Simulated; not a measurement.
**Phonons of ZrRu (Pm-3m) against volume**

Wanted: mode Grüneisen parameters of ZrRu (Pm-3m).

Program: an electronic-structure code. Level of theory: DFT PBEsol, scalar-relativistic, plane waves, PAW; PAW set soft_1. Results are calculated unless marked as measured.

### 1. Set-up

Symmetry: Pm-3m, No. 221, cubic system. Conventional cell: a = 3.232 Å, b = 3.232 Å, c = 3.232 Å, α = 90.00°, β = 90.00°, γ = 90.00°. Nearest to Zr lie 8 Ru at 2.80 Å. Nearest to Ru lie 8 Zr at 2.80 Å. Farther neighbours are not listed.

As a file:

```cif
data_structure
_symmetry_space_group_name_H-M 'P 1'
_symmetry_Int_Tables_number 1
_cell_length_a 3.2320
_cell_length_b 3.2320
_cell_length_c 3.2320
_cell_angle_alpha 90.000
_cell_angle_beta 90.000
_cell_angle_gamma 90.000
_cell_volume 33.76
loop_
_atom_site_label
_atom_site_type_symbol
_atom_site_fract_x
_atom_site_fract_y
_atom_site_fract_z
_atom_site_occupancy
Zr1 Zr 0.50000 0.50000 0.50000 1
Ru2 Ru 0.00000 0.00000 0.00000 1
```

### 2. Response at finite wavevector

The cell comes from relaxations at this level that are not shown. Stability and thermal properties need the whole zone. Linear response on a 4×4×4 q mesh gives force constants as far as a supercell of that size would.

Contents of input.yaml:

```yaml
crystal:
  lattice:
    - [3.2319510486, 0.0, 0.0]
    - [0.0, 3.2319510486, 0.0]
    - [0.0, 0.0, 3.2319510486]
  atoms:
    - { symbol: Zr, position: [0.5, 0.5, 0.5] }
    - { symbol: Ru, position: [0.0, 0.0, 0.0] }
kpoints:
  mp_grid: { grid: [16, 16, 16] }
hamiltonian:
  xc: pbesol
  pseudopotentials: { kind: paw, paw: { folder: soft_1 }, xc_functional: pbe }
scf:
  occupations: { method: methfessel_paxton, width: 0.2 }
output:
  eigenvalues: true
phonons:
  method: dfpt
  qmesh: [4, 4, 4]
  temperatures: { t_max: 1000, t_step: 50 }
  qpath:
    path:
      - [[0.0, 0.0, 0.0], [0.0, 0.5, 0.0], [0.5, 0.5, 0.0], [0.0, 0.0, 0.0], [0.5, 0.5, 0.5], [0.0, 0.5, 0.0]]
      - [[0.5, 0.5, 0.5], [0.5, 0.5, 0.0]]
    npoints: 10
```

Started as:

```
$ dft run input.yaml --threads 4 --pin off --max-ram 10240MiB --backend cpu --events-out ev --progress --plain --runs-dir out
```

Numbers of over 12 decimals in the logs are rounded to 6 here.

The program printed:

```text
Engine: dft, aarch64-unknown-linux-gnu
Pseudopotentials: kind: paw
Pseudopotential: Zr, paw, valence charge 12, recommended cutoff 420 eV (normal), soft_1/Zr.paw
Pseudopotential: Ru, paw, valence charge 16, recommended cutoff 420 eV (normal), soft_1/Ru.paw
Functional definition: PBEsol
  exchange = pbesol_x
  correlation = pbesol_c
Crystal: 2 atoms, lattice volume = 33.759 Å³
Basis set: ecut = 420 eV, 691 PW (Γ), exchange–correlation on 48×48×48 points (8 copies of the dense FFT grid, shifted against one another)
Bands: 18, of which v1, the nominal top of the filled ones, is band 14 counted from 1 (13 counted from 0)
Symmetry: 48 space group operations
k-points: 165 of 4096
Non-local potential: Zr, projectors of the file, l = 0: 3, l = 1: 2, l = 2: 2, l = 3: 1
Non-local potential: Ru, projectors of the file, l = 0: 3, l = 1: 2, l = 2: 2, l = 3: 1
PAW form: soft (Blöchl's): semilocal exchange-correlation on the pseudo side does not see the compensation charge
PAW frozen core: Zr, regenerated for the run's functional, and the local potential with it (the file was generated under x = pbe(κ = 0.804, μ = 0.219515), c = pbe(β = 0.066725))
PAW frozen core: Ru, regenerated for the run's functional, and the local potential with it (the file was generated under x = pbe(κ = 0.804, μ = 0.219515), c = pbe(β = 0.066725))
PAW one-centre angular grid: Zr, 590 points (default); XC on 64 Gauss nodes
PAW one-centre angular grid: Ru, 590 points (default); XC on 64 Gauss nodes
Initial density: superposition of atomic densities (chi_scale 0.1, normalization cell, long waves kept (reshape's long-wave potential 0.00 eV rms))
Initial wavefunctions: pseudopotential atomic-orbital guess
Functional: x = pbesol(κ = 0.804, μ = 0.123457), c = pbesol(β = 0.046)
SCF iter   1: F=—  HF=-9951.611589 eV  |F-HF|=—  |Δ(HF+E_count)|=         —  Δρ=2.67e-1  dr2=4.21e1  ethr=3.10e-3  ⟨swp⟩=4.6  Hψ=11910  notcnv=0
preconditioner: auto → none  [metal: Δε(μ)=0.009 eV  Ē_g=4.788 eV  σ=0.200 eV  W_gap=0.04  n_scr=6 (ndim 8)  ℏωp=22.1 eV  f_vac=0.000  D(μ)=1.25/eV (n_scr^D=6)  sad-step TF]
SCF iter   2: F=—  HF=-9948.924207 eV  |F-HF|=—  |Δ(HF+E_count)|=    2.69e0  S|Δr|=    0.00e0  Δρ=1.84e-1  dr2=2.12e1  ethr=3.10e-3  ⟨swp⟩=2.2  Hψ=6660  notcnv=0
SCF iter   3: F=—  HF=-9946.503630 eV  |F-HF|=—  |Δ(HF+E_count)|=    2.42e0  S|Δr|=    0.00e0  Δρ=2.46e-2  dr2=2.18e-1  ethr=3.10e-3  ⟨swp⟩=3.2  Hψ=6857  notcnv=0
SCF iter   4: F=—  HF=-9946.480492 eV  |F-HF|=—  |Δ(HF+E_count)|=   2.31e-2  S|Δr|=    0.00e0  Δρ=4.94e-3  dr2=8.36e-3  ethr=7.77e-4  ⟨swp⟩=1.1  Hψ=4175  notcnv=0
SCF iter   5: F=—  HF=-9946.479285 eV  |F-HF|=—  |Δ(HF+E_count)|=   1.21e-3  S|Δr|=    0.00e0  Δρ=9.87e-4  dr2=1.96e-4  ethr=2.98e-5  ⟨swp⟩=2.1  Hψ=4501  notcnv=0
SCF iter   6: F=—  HF=-9946.479218 eV  |F-HF|=—  |Δ(HF+E_count)|=   6.66e-5  S|Δr|=    0.00e0  Δρ=1.54e-4  dr2=6.20e-6  ethr=7.00e-7  ⟨swp⟩=2.0  Hψ=5087  notcnv=0
SCF iter   7: F=—  HF=-9946.479218 eV  |F-HF|=—  |Δ(HF+E_count)|=   3.32e-7  S|Δr|=    0.00e0  Δρ=4.67e-5  dr2=4.67e-7  ethr=2.22e-8  ⟨swp⟩=2.8  Hψ=5346  notcnv=0
SCF iter   8: F=—  HF=-9946.479217 eV  |F-HF|=—  |Δ(HF+E_count)|=   7.88e-7  S|Δr|=    0.00e0  Δρ=9.22e-6  dr2=2.22e-8  ethr=1.67e-9  ⟨swp⟩=2.2  Hψ=5005  notcnv=0
SCF iter   9: F=—  HF=-9946.479217 eV  |F-HF|=—  |Δ(HF+E_count)|=   3.75e-9  S|Δr|=    0.00e0  Δρ=1.14e-6  dr2=4.43e-10  ethr=7.92e-11  ⟨swp⟩=2.8  Hψ=4933  notcnv=0
SCF iter  10: F=-9946.479217 eV  HF=-9946.479217 eV  |F-HF|=1.82e-12  |Δ(HF+E_count)|=  5.82e-11  S|Δr|=    0.00e0  Δρ=1.03e-7  dr2=2.22e-12  ethr=1.00e-12  ⟨swp⟩=3.6  Hψ=14056  notcnv=0
SCF 1 converged in 10 iterations: F = -9946.479217 eV  dr2 = 2.22e-12
  greatest PAW one-centre occupation: 1.000 electrons in one spin orbital (limit 2), on the Ru atom at site 1 (counted from 0), in its partial waves of l = 0
Initial density: read from a saved state, or passed on in memory by an earlier SCF of this step, an earlier step, the calling program or the single point that the run made first
iter 1 solved again at ethr=3.02e-8 eV; its pass at ethr=3.10e-3 eV (dr2=8.45e-6 eV) is discarded
SCF iter   1: F=—  HF=-9946.479218 eV  |F-HF|=—  |Δ(HF+E_count)|=         —  Δρ=5.00e-7  dr2=7.35e-11  ethr=3.02e-8  ⟨swp⟩=3.0  Hψ=21651  notcnv=0
eigensolver tolerance schedule: the retry pair's looser diagonalisation over-reported the residual by 114868.56 of it (diagonalisation noise at an unbounded share of the residual, at the tolerance the schedule requests for it); recorded, not acted on — ethr = c·dr2/N_el stays at c = 1.0e-1
preconditioner: auto → none  [metal: Δε(μ)=0.025 eV  Ē_g=12.823 eV  σ=0.200 eV  W_gap=0.10  n_scr=6 (ndim 8)  ℏωp=27.1 eV  f_vac=0.000  D(μ)=0.53/eV (n_scr^D=0)]
SCF iter   2: F=—  HF=-9946.479217 eV  |F-HF|=—  |Δ(HF+E_count)|=   1.14e-6  S|Δr|=    0.00e0  Δρ=3.74e-7  dr2=4.31e-11  ethr=1.00e-12  ⟨swp⟩=3.0  Hψ=7078  notcnv=0
SCF iter   3: F=—  HF=-9946.479217 eV  |F-HF|=—  |Δ(HF+E_count)|=  5.46e-12  S|Δr|=    0.00e0  Δρ=2.42e-7  dr2=1.60e-11  ethr=1.00e-12  ⟨swp⟩=1.0  Hψ=2970  notcnv=0
SCF iter   4: F=-9946.479217 eV  HF=-9946.479217 eV  |F-HF|=0.00e0  |Δ(HF+E_count)|=  1.82e-12  S|Δr|=    0.00e0  Δρ=4.99e-8  dr2=7.93e-13  ethr=1.00e-12  ⟨swp⟩=2.0  Hψ=5620  notcnv=0
SCF 2 converged in 4 iterations: F = -9946.479217 eV  dr2 = 7.93e-13
phonons: the bands overlap, so this run is a metal and interpolates without the dipole-dipole term. If the crystal is really an insulator or semiconductor, its LO-TO splitting is missing
NSCF: frozen V_eff on 165 k-points
NSCF: frozen V_eff on 405 k-points
DFPT response loops at q = (0, 0, 0) (fractional): preconditioner auto → Kerker (q_TF=auto, 2.645 Å⁻¹) (partly filled bands, converged f_vac=0.000); β = 1.00, the filter's whole step (`scf.mixing.beta` (0.50) is not read by the response loops under this deck's `scf.mixing.preconditioner`; to damp them name `kerker` or `kerker_dos`, under which they read `scf.mixing.beta`, and type it under 1.00, their step now; both keys bind the ground state too); Broyden in place of MSR1
NSCF: frozen V_eff on 2592 k-points
DFPT response loops at q = (0, 0, 0.25) (fractional): mixed as the last ones told, above
NSCF: frozen V_eff on 1458 k-points
DFPT response loops at q = (0, 0, -0.5) (fractional): mixed as the last ones told, above
NSCF: frozen V_eff on 4608 k-points
DFPT response loops at q = (0, 0.25, 0.25) (fractional): mixed as the last ones told, above
NSCF: frozen V_eff on 2592 k-points
DFPT response loops at q = (0, 0.25, -0.5) (fractional): mixed as the last ones told, above
NSCF: frozen V_eff on 1458 k-points
DFPT response loops at q = (0, -0.5, -0.5) (fractional): mixed as the last ones told, above
NSCF: frozen V_eff on 4352 k-points
DFPT response loops at q = (0.25, 0.25, 0.25) (fractional): mixed as the last ones told, above
NSCF: frozen V_eff on 4608 k-points
DFPT response loops at q = (0.25, 0.25, -0.5) (fractional): mixed as the last ones told, above
NSCF: frozen V_eff on 2592 k-points
DFPT response loops at q = (0.25, -0.5, -0.5) (fractional): mixed as the last ones told, above
NSCF: frozen V_eff on 810 k-points
DFPT response loops at q = (-0.5, -0.5, -0.5) (fractional): mixed as the last ones told, above
SCF converged after 10 iterations
Stability not checked: this state was not tested for a lower state beside it, because cold or Methfessel-Paxton smearing, or corrected tetrahedra, fill the levels in a way that the test cannot read (fill_not_monotonic; see scf.lower_state_search)
Free energy (F): -9946.479217 eV
Harris-Foulkes:  -9946.479217 eV  (|F-HF|=1.82e-12)
Internal energy: -9946.480556 eV  (E = F + TS)
E sigma→0 (E₀):  -9946.479552 eV
Entropy (-TS):   0.001339 eV (0.669 meV/atom)
Fermi energy:    19.102160 eV
--- Per-component energies (eV) ---
  E_band       = -157.510194
  E_kinetic    = 778.352077
  E_local      = -2011.702596  (includes V_loc(G=0)·N_el)
  E_nonlocal   = 492.976298
  E_hartree    = 682.340236
  E_xc         = -323.759454
  E_vxc        = -398.221847  (∫ρ·V_xc dr)
  E_paw        = -6350.839753  (= ΣΔE_a)
  E_vpaw       = -383.595265  (= ΣTr[D̂ρ^β])
  E_aug_tail   = 0.000601  (compensation charges beyond the density's cutoff)
  E_ewald      = -3214.266984
  E_core_change = 0.419018  (= ΣΔE_core)
  E_smearing   = 0.001339  (= −TS)
  E_closure    = 0.000000  (closes the sum)
  Σ components = -9946.479217   (vs F -9946.479217, Δ=0.00e0)
--- Band table (eV; the first three rows and the last of 165) ---
  k-point 0: bands = [... 10 lower, 14.1283, 17.4365, 17.4365, 17.4365, 20.9098, 20.9098, 24.0830, 24.0830]
  k-point 1: bands = [... 10 lower, 14.1962, 17.4283, 17.4283, 17.4595, 20.8138, 20.9450, 23.7777, 23.7777]
  k-point 2: bands = [... 10 lower, 14.3914, 17.4070, 17.4070, 17.5264, 20.5397, 21.0415, 23.1077, 23.1077]
  k-point 164: bands = [... 10 lower, 16.3735, 17.1194, 17.1194, 17.1194, 19.1972, 19.1972, 24.4724, 24.4724]
--- Phonons (Γ-DFPT): 2 representative perturbations + reference (Σ response iterations 6) ---
  ASR residual: 1.366e-4 → 0.000e0 eV/Å²; symmetrization residual: 1.164e-5 eV/Å²
  ASR residual per site (eV/Å²): 7.61e-6 1.37e-4
  Γ frequencies (cm⁻¹): 0.00 0.00 0.00 191.00 191.00 191.00
--- Phonons (arbitrary-q DFPT): 10 irreducible q on the 4×4×4 mesh ---
  q = [0.0000, 0.0000, 0.0000] (star 1, of the zone-centre solve; hermiticity 3.62e-6, symmetrization 1.22e-12): -0.00 0.00 0.00 191.00 191.00 191.00
  q = [0.0000, 0.0000, 0.2500] (star 6, 4 solved perturbations in 4032 linear systems a pass and spin channel, the states on 1296 of 4096 k-point pairs; hermiticity 8.70e-7, symmetrization 8.22e-14): 68.14 68.14 137.69 179.66 179.66 229.73
  q = [0.0000, 0.0000, -0.5000] (star 3, 4 solved perturbations in 2268 linear systems a pass and spin channel, the states on 729 of 4096 k-point pairs; hermiticity 5.32e-14, symmetrization 6.32e-14): 111.51 111.51 156.89 156.89 187.21 278.84
  q = [0.0000, 0.2500, 0.2500] (star 12, 4 solved perturbations in 7056 linear systems a pass and spin channel, the states on 2304 of 4096 k-point pairs; hermiticity 2.52e-6, symmetrization 1.08e-13): 95.53 113.09 166.25 173.09 210.10 210.66
  q = [0.0000, 0.2500, -0.5000] (star 12, 6 solved perturbations on 1296 of 4096 k-point pairs; hermiticity 2.13e-6, symmetrization 7.80e-15): 127.00 153.10 156.67 163.56 200.78 250.13
  q = [0.0000, -0.5000, -0.5000] (star 3, 4 solved perturbations in 2268 linear systems a pass and spin channel, the states on 729 of 4096 k-point pairs; hermiticity 1.19e-6, symmetrization 1.58e-13): 137.63 149.39 169.96 169.96 228.54 228.54
  q = [0.2500, 0.2500, 0.2500] (star 8, 2 solved perturbations on 2176 of 4096 k-point pairs; hermiticity 1.20e-6, symmetrization 1.51e-13): 134.01 134.01 178.17 201.87 202.88 202.88
  q = [0.2500, 0.2500, -0.5000] (star 12, 4 solved perturbations in 7056 linear systems a pass and spin channel, the states on 2304 of 4096 k-point pairs; hermiticity 1.45e-6, symmetrization 2.55e-14): 157.27 167.61 168.16 171.36 202.69 234.08
  q = [0.2500, -0.5000, -0.5000] (star 6, 4 solved perturbations in 4032 linear systems a pass and spin channel, the states on 1296 of 4096 k-point pairs; hermiticity 1.13e-7, symmetrization 1.31e-13): 173.89 176.17 176.17 178.36 225.07 225.07
  q = [-0.5000, -0.5000, -0.5000] (star 1, 2 solved perturbations on 405 of 4096 k-point pairs; hermiticity 2.57e-13, symmetrization 7.24e-13): 191.61 191.61 191.61 217.10 217.10 217.10
  sum rule: each row above includes the acoustic sum rule's correction from the zone centre's row sums; it moved no ω² by more than (0.61 cm⁻¹)²
  mesh force constants: q→R imaginary residual 1.10e-18; ASR residual 1.366e-4 → 0.000e0 eV/Å²; symmetrization residual 5.773e-15 eV/Å²
  interpolated dispersion: 62 rows × 6 modes
  density of states and harmonic sums: on the 20×20×20 q-mesh, interpolated from the force constants of a 4×4×4 supercell (no non-analytic term)
  largest difference from the sums on the solved wave vectors: F 1.17e-2 eV, S 1.58e-5 and C_V 4.01e-6 eV/K
  zero-point energy: 0.064075 eV/cell   skipped modes (ω ≤ 0): 3   left out of the sums: 6.25e-5 of the cell's modes: C_V's classical limit lies that fraction below 3 k_B per atom; for a crystal, a wire or a layer, F and S can be off by more, and a phonons.interpolated_qmesh denser along its periods is the remedy for the sampling
```

Run time: 10 min. Hardware: 4 threads of Arm Neoverse V1, shared host; peak memory 3.4 GiB; 39 min of CPU time.

Numbers from this step:

```
volume per atom                                         : 16.88 Å³
gap on the k-mesh                                       : 0 eV
sum-rule residual before enforcement                    : 1.37e-4 eV/Å²
lowest frequency on the path                            : 0 cm⁻¹
point group                                             : m-3m
highest frequency on the path or at a solved wavevector : 278.8 cm⁻¹
mean frequency                                          : 172.3 cm⁻¹
Debye temperature (second moment)                       : 330 K
logarithmic mean frequency                              : 165.7 cm⁻¹
highest optical mode at the zone centre (no LO-TO term) : 191 cm⁻¹
lowest optical zone-centre mode                         : 191 cm⁻¹
lowest mode on the q mesh (acoustic modes at Γ apart)   : 68.14 cm⁻¹
zero-point energy per atom                              : 32.04 meV
heat capacity at 300 K                                  : 23.50 J/(mol atoms K)
vibrational entropy at 300 K                            : 31.41 J/(mol atoms K)
```

Frequencies (cm⁻¹) solved at each irreducible wavevector; negative means imaginary. Frequencies by wavevector, by row:

| q in reciprocal lattice units | star | mode 1 | mode 2 | mode 3 | mode 4 | mode 5 | mode 6 |
| --- | --- | --- | --- | --- | --- | --- | --- |
| 0 0 0 | 1 | 0 | 0 | 0 | 191 | 191 | 191 |
| 0 0 0.25 | 6 | 68.1 | 68.1 | 137.7 | 179.7 | 179.7 | 229.7 |
| 0 0 -0.5 | 3 | 111.5 | 111.5 | 156.9 | 156.9 | 187.2 | 278.8 |
| 0 0.25 0.25 | 12 | 95.5 | 113.1 | 166.2 | 173.1 | 210.1 | 210.7 |
| 0 0.25 -0.5 | 12 | 127 | 153.1 | 156.7 | 163.6 | 200.8 | 250.1 |
| 0 -0.5 -0.5 | 3 | 137.6 | 149.4 | 170 | 170 | 228.5 | 228.5 |
| 0.25 0.25 0.25 | 8 | 134 | 134 | 178.2 | 201.9 | 202.9 | 202.9 |
| 0.25 0.25 -0.5 | 12 | 157.3 | 167.6 | 168.2 | 171.4 | 202.7 | 234.1 |
| 0.25 -0.5 -0.5 | 6 | 173.9 | 176.2 | 176.2 | 178.4 | 225.1 | 225.1 |
| -0.5 -0.5 -0.5 | 1 | 191.6 | 191.6 | 191.6 | 217.1 | 217.1 | 217.1 |

Symmetry leaves 10 wavevectors to solve. The lowest mode among them, the acoustic zeros apart, lies at q = (0, 0, 0.25) and is real, 68.1 cm⁻¹.

### 3. Relaxing at another volume, volume ratio 0.97

The volume is scaled by 0.97 and held; symmetry leaves nothing to relax, so this is a single point. The modes can then be followed against volume.

input.yaml, the sections that differ from step 2:

```yaml
crystal:
  lattice:
    - [3.1993028463, 0.0, 0.0]
    - [0.0, 3.1993028463, 0.0]
    - [0.0, 0.0, 3.1993028463]
  atoms:
    - { symbol: Zr, position: [0.5, 0.5, 0.5] }
    - { symbol: Ru, position: [0.0, 0.0, 0.0] }
output:
  forces: true
  stress: true
  eigenvalues: true
  write_density: true
  write_potential: true
  elf: true
  volumetric_format: npy
# kpoints, hamiltonian, scf: as in step 2
# phonons: removed
```

The program printed:

```text
[...]
Crystal: 2 atoms, lattice volume = 32.747 Å³
Basis set: ecut = 420 eV, 619 PW (Γ), exchange–correlation on 48×48×48 points (8 copies of the dense FFT grid, shifted against one another)
Bands: 18, of which v1, the nominal top of the filled ones, is band 14 counted from 1 (13 counted from 0)
Symmetry: 48 space group operations
[...]
k-points: 165 of 4096
[...]
--- Band table (eV; the first three rows and the last of 165) ---
  k-point 0: bands = [... 10 lower, 14.6006, 18.0566, 18.0566, 18.0566, 21.6518, 21.6518, 24.9573, 24.9573]
  k-point 1: bands = [... 10 lower, 14.6726, 18.0483, 18.0483, 18.0805, 21.5499, 21.6894, 24.6356, 24.6356]
  k-point 2: bands = [... 10 lower, 14.8800, 18.0268, 18.0268, 18.1500, 21.2591, 21.7930, 23.9336, 23.9336]
  k-point 164: bands = [... 10 lower, 17.0040, 17.7316, 17.7316, 17.7316, 19.9047, 19.9047, 25.3545, 25.3545]
[key lines of the parts left out:]
SCF converged after 8 iterations
Free energy (F): -9946.459324 eV
Fermi energy:    19.797042 eV
P = ⅓ Tr σ = 6.4600 GPa (64.600 kbar)
```

Wall time 2.3 s (4 threads); peak memory 0.45 GiB; 8.1 s of CPU time.

Numbers from this step:

- pressure: 6.460 GPa
- volume per atom: 16.37 Å³

Valence density in the ac plane at fractional y = 0.000, with atoms of Ru within 0.2 Å of it. It is the smooth field of the valence electrons, not physical close to the nuclei.

Values in e/Å³, 16 rows by 16 columns:
```
11 10  7  4  2  1  0  0  0  0  0  1  2  4  7 10
 8  7  5  3  1  1  0  0  0  0  0  1  1  3  5  7
 4  4  3  1  1  0  0  0  0  0  0  0  1  1  3  4
 2  2  1  1  0  0  0  0  0  0  0  0  0  1  1  2
 1  1  1  0  0  0  0  0  0  0  0  0  0  0  1  1
 0  0  0  0  0  0  0  0  0  0  0  0  0  0  0  0
 0  0  0  0  0  0  0  0  0  0  0  0  0  0  0  0
 0  0  0  0  0  0  0  0  0  0  0  0  0  0  0  0
 0  0  0  0  0  0  0  0  0  0  0  0  0  0  0  0
 0  0  0  0  0  0  0  0  0  0  0  0  0  0  0  0
 1  1  1  0  0  0  0  0  0  0  0  0  0  0  1  1
 2  2  1  1  0  0  0  0  0  0  0  0  0  1  1  2
 4  4  3  1  1  0  0  0  0  0  0  0  1  1  3  4
 8  7  5  3  1  1  0  0  0  0  0  1  1  3  5  7
11 10  7  4  2  1  0  0  0  0  0  1  2  4  7 10
12 11  8  4  2  1  0  0  0  0  0  1  2  4  8 11
```
Columns run along a (3.2 Å), rows up along c (3.2 Å). Atoms in or near the plane, at fractional coordinates: Ru at (0.00, 0.00).

ELF in the ac plane at fractional y = 0.000, with atoms of Ru within 0.2 Å of it. It is the smooth field of the valence electrons, not physical close to the nuclei.

Ten even steps from '0' (0.19) to '9' (0.61):
```
7897300464003798
9997311464113799
7776313565313677
3333234555432333
0011344444443110
0013443222344310
3445542101245544
6666542000245666
3445542101245544
0013443222344310
0011344444443110
3333234555432333
7776313565313677
9997311464113799
7897300464003798
6797300363003797
```
Columns run along a (3.2 Å), rows up along c (3.2 Å). Atoms in or near the plane, at fractional coordinates: Ru at (0.00, 0.00).

Electrostatic potential energy in the ac plane at fractional y = 0.000, with atoms of Ru within 0.2 Å of it. With pseudopotentials it is smooth inside the atoms' cores, unlike the true potential.

Ten even steps from '0' (-79 eV) to '9' (22 eV):
```
0013689999986310
0125799999997521
3357899999998753
6678999999999876
8899999999999998
9999999999999999
9999999999999999
9999999999999999
9999999999999999
9999999999999999
8899999999999998
6678999999999876
3357899999998753
0125799999997521
0013689999986310
0003689999986300
```
Columns run along a (3.2 Å; values clipped at the 3rd and 97th percentile), rows up along c (3.2 Å). Atoms in or near the plane, at fractional coordinates: Ru at (0.00, 0.00).

(Part 1 of 2 ends here.)

[Logs are printed without paths, hosts, clocks, repeated set-up lines and the standing remarks that a program may print on its own settings, such as how far it seeks lower states.]

[Hosts, paths, dates, database ids (printed as entryN), source tags and the programs' standing remarks are cut or masked in the printed files.]
